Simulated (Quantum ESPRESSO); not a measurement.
# CsH (Fm-3m): interpolated phonons against the q mesh, part 3 of 4

Wanted: the dispersion of CsH (Fm-3m) from q meshes of several sizes.

Quantum ESPRESSO 7.5; DFT LDA, scalar-relativistic, plane waves, PseudoDojo norm-conserving pseudopotentials.

So far, highest frequency (cm⁻¹): step 7 (interpolated phonon bands) 740. The relaxed cell has a = 6.094 Å (conventional setting).

The database entry behind the starting cell differs from later determinations by our own check (0.1 to 0.3 % short, probably kX units), so it need not match the best structure at ambient conditions.

**8. Sums over the zone**

Sums over the zone need many more wavevectors than were solved, so the interpolation is sampled on a dense mesh.

matdyn.in reads:

```
 &input
    asr='simple',
    flfrc='x.fc',
    dos=.true.,
    fldos='x.dos',
    nk1=13,
    nk2=13,
    nk3=13,
    deltaE=1.0,
 /
```

On the command line:

```bash
matdyn.x -in matdyn.in > matdyn.out
```

Numbers of over 12 decimals in the logs are rounded to 6 here.

Output:

```text
[banner, memory and clock lines left out]
Program MATDYN v.7.5

 mass for atomic type   1 not given; uses mass from file x.fc
 mass for atomic type   2 not given; uses mass from file x.fc
```

Run time: 7.7 s. Hardware: 1 thread of Intel Xeon Platinum 8559C (Emerald Rapids), shared host.

Read from the output:

| Quantity | Value |
| --- | --- |
| share of modes beyond 3i cm⁻¹ on the dense interpolated mesh | 0 |
| zero-point energy per atom | 56.79 meV |
| heat capacity at 300 K | 19.41 J/(mol atoms K) |
| vibrational entropy at 300 K | 35.85 J/(mol atoms K) |

The phonon density of states has structure finer than the step of the table below, so its rows give means over 25 cm⁻¹, whole bins alone (the curve runs from 0 to 740 cm⁻¹). Peaks (cm⁻¹: height): total 40.0: 0.151, 60.0: 0.102, 520.0: 0.0412; Cs 40.0: 0.151, 60.0: 0.102; H 520.0: 0.0411, 724.0: 0.0111.

Tetrahedra. Phonon density of states against wavenumber; means over each step; values in 1/cm⁻¹/cell:

```csv
wavenumber (cm⁻¹),total,Cs,H
25,0.0349,0.0348,1.2e-4
50,0.0807,0.0806,1.1e-4
75,0.00389,0.00389,2.1e-6
100,0,0,0
125,0,0,0
150,0,0,0
175,0,0,0
200,0,0,0
225,0,0,0
250,0,0,0
275,0,0,0
300,0,0,0
325,0,0,0
350,0,0,0
375,0,0,0
400,0,0,0
425,0,0,0
450,1.4e-4,5.0e-7,1.4e-4
475,0.00316,1.6e-5,0.00314
500,0.0168,5.9e-5,0.0167
525,0.0341,6.8e-5,0.0341
550,0.0280,4.7e-5,0.0279
575,0.00521,2.3e-6,0.00521
600,0.00401,0,0.00401
625,0.00444,0,0.00443
650,0.00489,0,0.00488
675,0.00564,3.8e-6,0.00564
700,0.00698,1.1e-5,0.00697
725,0.00647,1.7e-5,0.00645
```

Harmonic thermodynamic functions per atom, summed over the density of states scaled to three modes an atom; melting is ignored. Thermodynamic functions:

```csv
T (K),F_vib (meV/atom),S (J/mol-atom/K),C_V (J/mol-atom/K)
0,56.79,0,0
50,54.39,10.96,10.91
100,46.42,19.04,12.34
200,21.37,28.64,16.09
300,-12.18,35.85,19.41
400,-52.48,41.72,21.35
500,-98.33,46.62,22.48
600,-148.8,50.78,23.16
700,-203.4,54.39,23.6
800,-261.4,57.56,23.9
900,-322.6,60.39,24.11
1000,-386.5,62.94,24.26
```

At 300 K the heat capacity has reached 78 % of the Dulong-Petit value.

**9. Zone-centre analysis**

A rigid shift of the crystal must cost nothing, but grids and finite bases break this; the acoustic sum rule is imposed before the matrix is diagonalised again. With Born charges the intensities follow, and the static dielectric tensor.

dynmat.in reads:

```
 &input
    fildyn='x.dyn1',
    asr='simple',
    fileig='dynmat.eig',
    lperm=.true.,
 /
```

On the command line:

```bash
dynmat.x -in dynmat.in > dynmat.out
```

Output:

```text
[banner, memory and clock lines left out]
Program DYNMAT v.7.5

     Reading Dynamical Matrix from file x.dyn1
     ...Force constants read
     ...epsilon and Z* read
     A direction for q was not specified:TO-LO splitting will be absent

     Polarizability (A^3 units)
     multiply by 0.531468 for Clausius-Mossotti correction
        11.909149    0.000000    0.000000
         0.000000   11.909149   -0.000000
        -0.000000   -0.000000   11.909149

     IR activities are in (D/A)^2/amu units

# mode   [cm-1]    [THz]      IR
    1     -0.00   -0.0000    0.0000
    2     -0.00   -0.0000    0.0000
    3     -0.00   -0.0000    0.0000
    4    452.20   13.5565   30.8613
    5    452.20   13.5565   30.8613
    6    452.20   13.5565   30.8613

Electronic dielectric permittivity tensor (relative, adimensional)
         3.644742    0.000000    0.000000
         0.000000    3.644742   -0.000000
        -0.000000   -0.000000    3.644742

 ... with zone-center polar mode contributions
         9.333346    0.000000    0.000000
         0.000000    9.333346    0.000000
         0.000000    0.000000    9.333346
```

It took 0.94 s on 1 thread.

Numbers from this step:

* mean static dielectric constant: 9.333

Unit eigenvectors of the mass-weighted matrix after the sum rule; no LO-TO term. The modes at Γ (shares of kinetic energy by element, %):

```csv
mode,frequency (cm⁻¹),symmetry,Cs %,H %
1,0.0,acoustic,99,1
2,0.0,acoustic,99,1
3,0.0,acoustic,99,1
4,452.2,T1u,1,99
5,452.2,T1u,1,99
6,452.2,T1u,1,99
```

Displacements in mode 5 (452.2 cm⁻¹), the largest set to 1:
```
Cs1  0.00  0.00 -0.01
H2   0.00  0.00  1.00
```

Degenerate modes summed, no LO-TO term. Infrared lines, with heights relative to the strongest:

```csv
position (cm⁻¹),lines merged,label,"IR intensity, relative"
452,3,T1u,100
```

Static dielectric tensor (ions relaxed, fixed cell):

```
9.33 0.00 0.00
0.00 9.33 0.00
0.00 0.00 9.33
```

The rule moves no optical mode by more than 0.1 cm⁻¹.

**10. Modes along a direction of q (1 0 0)**

A longitudinal polar mode sets up a macroscopic field that stiffens it; the term hangs on the direction from which q goes to zero.

dynmat.in reads:

```
 &input
    fildyn='x.dyn1',
    asr='simple',
    fileig='dynmat.eig',
    q(1)=1.0,
    q(2)=0.0,
    q(3)=0.0,
 /
```

On the command line:

```bash
dynmat.x -in dynmat.in > dynmat.out
```

Output:

```text
[banner, memory and clock lines left out]
Program DYNMAT v.7.5

     Reading Dynamical Matrix from file x.dyn1
     ...Force constants read
     ...epsilon and Z* read

     Polarizability (A^3 units)
     multiply by 0.531468 for Clausius-Mossotti correction
        11.909149    0.000000    0.000000
         0.000000   11.909149   -0.000000
        -0.000000   -0.000000   11.909149

     IR activities are in (D/A)^2/amu units

# mode   [cm-1]    [THz]      IR
    1     -0.00   -0.0000    0.0000
    2     -0.00   -0.0000    0.0000
    3     -0.00   -0.0000    0.0000
    4    452.20   13.5565   30.8613
    5    452.20   13.5565   30.8613
    6    723.62   21.6937   30.8613
```

Run time: 1 s. Hardware: 1 thread.

Numbers from this step:

| Item | Value |
| --- | --- |
| highest mode moved by the LO-TO term | 723.6 cm⁻¹ |

Zone-centre frequencies as printed; negative means imaginary. Modes:

```csv
mode,frequency (cm⁻¹)
1,0
2,0
3,0
4,452.2
5,452.2
6,723.6
```

The field moves one mode, from 452 to 724 cm⁻¹; the others stay.

**11. Linear response on the mesh, q mesh 1×1×1**

Linear response treats each wavevector in the unit cell, with no supercell; the 1×1×1 mesh fixes the range of the force constants to be had.

It starts from a fresh copy of the ground state of step 4.

ph.in reads:

```
phonons
 &inputph
    prefix='x',
    outdir='./tmp',
    fildyn='x.dyn',
    tr2_ph=1.0d-18,
    epsil=.true.,
    ldisp=.true.,
    nq1=1,
    nq2=1,
    nq3=1,
 /
```

On the command line:

```bash
OMP_NUM_THREADS=1 mpirun -n 2 ph.x -nk 2 -in ph.in > ph.out
```

Output:

```text
[banners, grids, parts of the stress and lines that vanish by symmetry left out]
[banner, memory and clock lines left out]
Program PHONON v.7.5

[...]
Exchange-correlation= PW
                           (   1   4   0   0   0   0   0)
[...]
(   1 q-points):
[...]
kinetic-energy cut-off    =      74.0000  Ry
     charge density cut-off    =     296.0000  Ry
     convergence threshold     =      1.0E-18
[...]
Exchange-correlation= PW
                           (   1   4   0   0   0   0   0)
[...]
q = (   0.0000000   0.0000000   0.0000000 )
     49 Sym.Ops. (with q -> -q+G )
     G cutoff =  994.4307  (  32743 G-vectors)     FFT grid: ( 45, 45, 45)
     number of k points=    16
[...]
Mode symmetry, O_h (m-3m)  point group:
[...]
Dielectric constant
[...]
End of electric fields calculation
          Dielectric constant in cartesian axis
[...]
Ez  (        0.00000       -0.00000        1.15462 )
           atom    2  H     Mean Z*:       -1.15900
      Ex  (       -1.15900       -0.00000       -0.00000 )
      Ey  (       -0.00000       -1.15900        0.00000 )
      Ez  (       -0.00000        0.00000       -1.15900 )
          Effective charges Sum: Mean:       -0.00437
[...]
Effective charges (d Force / dE) in cartesian axis with asr applied:
           atom    1  Cs    Mean Z*:        1.15681
[...]
atom    2  H     Mean Z*:       -1.15681
[...]
Effective charges (d P / du) in cartesian axis
[...]
q = (    0.000000000   0.000000000   0.000000000 )
[...]
freq (    1) =       0.026553 [THz] =       0.885713 [cm-1]
     freq (    2) =       0.026553 [THz] =       0.885713 [cm-1]
     freq (    3) =       0.026553 [THz] =       0.885713 [cm-1]
     freq (    4) =      13.556892 [THz] =     452.209234 [cm-1]
     freq (    5) =      13.556892 [THz] =     452.209234 [cm-1]
     freq (    6) =      13.556892 [THz] =     452.209234 [cm-1]
[...]
Mode symmetry, O_h (m-3m)  point group:
     freq (   1-   3) =          0.9  [cm-1]   --> T_1u G_15  G_4- I
     freq (   4-   6) =        452.2  [cm-1]   --> T_1u G_15  G_4- I
```

The job ended after 56 s (2 MPI ranks).

Numbers from this step:

```yaml
lowest_mode_on_the_q_mesh_acoustic_ones_at_the_zone_centre_apart: 452.2 cm⁻¹
```

Frequencies (cm⁻¹) at each irreducible wavevector; negative means imaginary. Frequencies by wavevector:

```csv
q (fractions),star,mode 1,mode 2,mode 3,mode 4,mode 5,mode 6
0 0 0,1,0.89,0.89,0.89,452.2,452.2,452.2
```

**12. Force constants in real space, q mesh 1×1×1**

The dynamical matrices of the mesh are Fourier-transformed to force constants in real space, after the long-range dipole part is taken out.

q2r.in reads:

```
 &input
    fildyn='x.dyn',
    zasr='simple',
    flfrc='x.fc',
 /
```

On the command line:

```bash
q2r.x < q2r.in > q2r.out
```

Output:

```text
[banners, grids, parts of the stress and lines that vanish by symmetry left out]
[banner, memory and clock lines left out]
Program Q2R v.7.5

  reading grid info from file x.dyn0

  reading force constants from file x.dyn1
 macroscopic fields = T
   3.64474  -0.00000   0.00000
  -0.00000   3.64474   0.00000
[...]
na=            1
[...]
na=            2
[...]
-0.00000  -1.15900   0.00000
  -0.00000   0.00000  -1.15900
  alpha Ewald:    3.359563
  nqs=            1
 q=   0.00000000  0.00000000  0.00000000

      q-space grid ok, #points =    1

      fft-check success (sum of imaginary terms < 10^-12)
```

Run time: 0.72 s. Hardware: 1 thread.

**13. Dispersion, q mesh 1×1×1**

From the force constants any wavevector is cheap; points of the mesh come back as solved, but for the sum rule and, in polar crystals, the LO-TO term at Γ; the rest is interpolation.

matdyn.in reads:

```
 &input
    asr='simple',
    flfrc='x.fc',
    flfrq='x.freq',
    flvec='x.modes',
    q_in_band_form=.true.,
    q_in_cryst_coord=.true.,
 /
8
  0.0000000   0.0000000   0.0000000  12  ! GAMMA
  0.0000000   0.5000000   0.5000000  12  ! X
 -0.0000000   0.6250000   0.3750000   1  ! U
 -0.3750000   0.3750000  -0.0000000  12  ! K
  0.0000000   0.0000000   0.0000000  12  ! GAMMA
 -0.0000000   0.5000000  -0.0000000  12  ! L
 -0.2500000   0.5000000   0.2500000  12  ! W
  0.0000000   0.5000000   0.5000000   1  ! X
```

On the command line:

```bash
matdyn.x -in matdyn.in > matdyn.out
```

Output:

```text
[banner, memory and clock lines left out]
Program MATDYN v.7.5

 mass for atomic type   1 not given; uses mass from file x.fc
 mass for atomic type   2 not given; uses mass from file x.fc
```

Wall time 0.73 s (1 thread).

Matdyn.x, sum rule simple. Phonon branches along the path, in cm⁻¹:

```csv
point,branch 1,branch 2,branch 3,branch 4,branch 5,branch 6
Γ,0,0,0,452,452,724
halfway,29,29,31,451,451,708
X,37,37,42,451,451,668
halfway,38,38,43,451,451,666
U,39,39,46,450,450,662
jump to K,39,39,51,450,450,661
halfway,32,32,34,451,451,706
Γ,0,0,0,452,452,724
halfway,28,28,29,451,451,712
L,39,39,49,450,450,680
halfway,39,39,49,450,450,674
W,39,39,48,450,450,655
halfway,38,38,44,451,451,665
X,37,37,42,451,451,668
```

The phonon branches as a text plot (rows in cm⁻¹):

```
    709 |*********            ******************
    678 |         ******* ****                  *********    ****
    648 |                *                               ****
    618 |
    588 |
    558 |
    528 |
    497 |
    467 |
    437 |********************************************************
    407 |
    377 |
    347 |
    317 |
    286 |
    256 |
    226 |
    196 |
    166 |
    136 |
    106 |
     75 |
     45 |      ******************            ********************
     15 |*******                 ************
         Γ           X  U|K            Γ         L        W     X
```

**14. Sums over the zone, q mesh 1×1×1**

Sums over the zone need many more wavevectors than were solved, so the interpolation is sampled on a dense mesh.

matdyn.in reads:

```
 &input
    asr='simple',
    flfrc='x.fc',
    dos=.true.,
    fldos='x.dos',
    nk1=13,
    nk2=13,
    nk3=13,
    deltaE=1.0,
 /
```

On the command line:

```bash
matdyn.x -in matdyn.in > matdyn.out
```

Output:

```text
[banner, memory and clock lines left out]
Program MATDYN v.7.5

 mass for atomic type   1 not given; uses mass from file x.fc
 mass for atomic type   2 not given; uses mass from file x.fc
```

Elapsed: 5.2 s, on 1 thread.

**15. The two compared: q mesh 2x2x2 and q mesh 1x1x1**

Worked out from the results:

```
root-mean-square difference on the path : 53.7 cm⁻¹
largest difference on the path          : 149.8 cm⁻¹
```

The two runs side by side. Further quantities:

```csv
quantity,q mesh 2x2x2,q mesh 1x1x1
"CPU time (s, shared host)",530,120
```

**16. Phonons on a q mesh, q mesh 3×3×3**

Linear response treats each wavevector in the unit cell, with no supercell; the 3×3×3 mesh fixes the range of the force constants to be had.

It starts from a fresh copy of the ground state of step 4.

Changes to ph.in since step 11:

```diff
@@ -8,5 +8,5 @@
     ldisp=.true.,
-    nq1=1,
-    nq2=1,
-    nq3=1,
+    nq1=3,
+    nq2=3,
+    nq3=3,
  /
```

On the command line:

```bash
OMP_NUM_THREADS=1 mpirun -n 2 ph.x -nk 2 -in ph.in > ph.out
```

Output:

```text
[banners, grids, parts of the stress and lines that vanish by symmetry left out]
[banner, memory and clock lines left out]
Program PHONON v.7.5

[...]
Exchange-correlation= PW
                           (   1   4   0   0   0   0   0)
[...]
(   4 q-points):
[...]
kinetic-energy cut-off    =      74.0000  Ry
     charge density cut-off    =     296.0000  Ry
     convergence threshold     =      1.0E-18
[...]
Exchange-correlation= PW
                           (   1   4   0   0   0   0   0)
[...]
q = (   0.0000000   0.0000000   0.0000000 )
     49 Sym.Ops. (with q -> -q+G )
     G cutoff =  994.4307  (  32743 G-vectors)     FFT grid: ( 45, 45, 45)
     number of k points=    16
[...]
Mode symmetry, O_h (m-3m)  point group:
[...]
Dielectric constant
[...]
End of electric fields calculation
          Dielectric constant in cartesian axis
[...]
Convergence has been achieved
[...]
Convergence has been achieved
     Representation #   5 mode #   5
[...]
End of self-consistent calculation
     Convergence has been achieved
     Representation #   6 mode #   6
[...]
End of self-consistent calculation
     Convergence has been achieved
[...]
q = (    0.666666667  -0.000000000   0.666666667 )
[...]
freq (    1) =       1.250223 [THz] =      41.702947 [cm-1]
     freq (    2) =       1.480849 [THz] =      49.395797 [cm-1]
     freq (    3) =       1.691479 [THz] =      56.421674 [cm-1]
     freq (    4) =      15.413239 [THz] =     514.130305 [cm-1]
     freq (    5) =      16.276235 [THz] =     542.916763 [cm-1]
     freq (    6) =      19.143757 [THz] =     638.566988 [cm-1]
[...]
Mode symmetry, C_2v (mm2)  point group:
     freq (   1-   1) =         41.7  [cm-1]   --> B_1  D_3  S_3
     freq (   2-   2) =         49.4  [cm-1]   --> B_2  D_4  S_4
     freq (   3-   3) =         56.4  [cm-1]   --> A_1  D_1  S_1
     freq (   4-   4) =        514.1  [cm-1]   --> B_2  D_4  S_4
     freq (   5-   5) =        542.9  [cm-1]   --> B_1  D_3  S_3
     freq (   6-   6) =        638.6  [cm-1]   --> A_1  D_1  S_1
```

Wall time 10 min (2 MPI ranks).

This step gave:

| Property | Result |
| --- | --- |
| lowest mode on the q mesh (acoustic ones at the zone centre apart) | 26.15 cm⁻¹ |

Frequencies (cm⁻¹) at each irreducible wavevector; negative means imaginary. Frequencies by wavevector:

```csv
q (fractions),star,mode 1,mode 2,mode 3,mode 4,mode 5,mode 6
0 0 0,1,0.89,0.89,0.89,452.2,452.2,452.2
0 0 0.3333,8,38.09,38.09,55.74,543.1,543.1,736.4
0 0.3333 0.3333,6,26.15,26.15,63.61,475.8,475.8,622
0 0.3333 -0.3333,12,41.7,49.4,56.42,514.1,542.9,638.6
```

**17. Fourier transform to real space, q mesh 3×3×3**

The dynamical matrices of the mesh are Fourier-transformed to force constants in real space, after the long-range dipole part is taken out.

q2r.in is that of step 12.

On the command line:

```bash
q2r.x < q2r.in > q2r.out
```

Output:

```text
[banners, grids, parts of the stress and lines that vanish by symmetry left out]
[banner, memory and clock lines left out]
Program Q2R v.7.5

  reading grid info from file x.dyn0

  reading force constants from file x.dyn1
 macroscopic fields = T
   3.64474  -0.00000  -0.00000
  -0.00000   3.64474   0.00000
[...]
na=            1
[...]
na=            2
[...]
-0.00000  -1.15900   0.00000
  -0.00000   0.00000  -1.15900
  alpha Ewald:    3.359563
  nqs=            1
 q=   0.00000000  0.00000000  0.00000000
  reading force constants from file x.dyn2
  alpha Ewald:    3.359563
  nqs=            8
 q=  -0.33333333  0.33333333 -0.33333333
[...]
reading force constants from file x.dyn3
  alpha Ewald:    3.359563
  nqs=            6
[...]
reading force constants from file x.dyn4
  alpha Ewald:    3.359563
  nqs=           12
[...]
q=   0.00000000  0.66666667 -0.66666667
 q=   0.00000000 -0.66666667 -0.66666667

      q-space grid ok, #points =   27

      fft-check success (sum of imaginary terms < 10^-12)
```

Elapsed: 0.82 s, on 1 thread.

(Part 3 of 4 ends here.)

[Host names and launcher messages were left out of these logs when they were recorded.]

[Logs are printed without paths, hosts, clocks, repeated set-up lines and the standing remarks that a program may print on its own settings, such as how far it seeks lower states.]

[Hosts, paths, dates, database ids (printed as entryN), source tags and the programs' standing remarks are cut or masked in the printed files.]
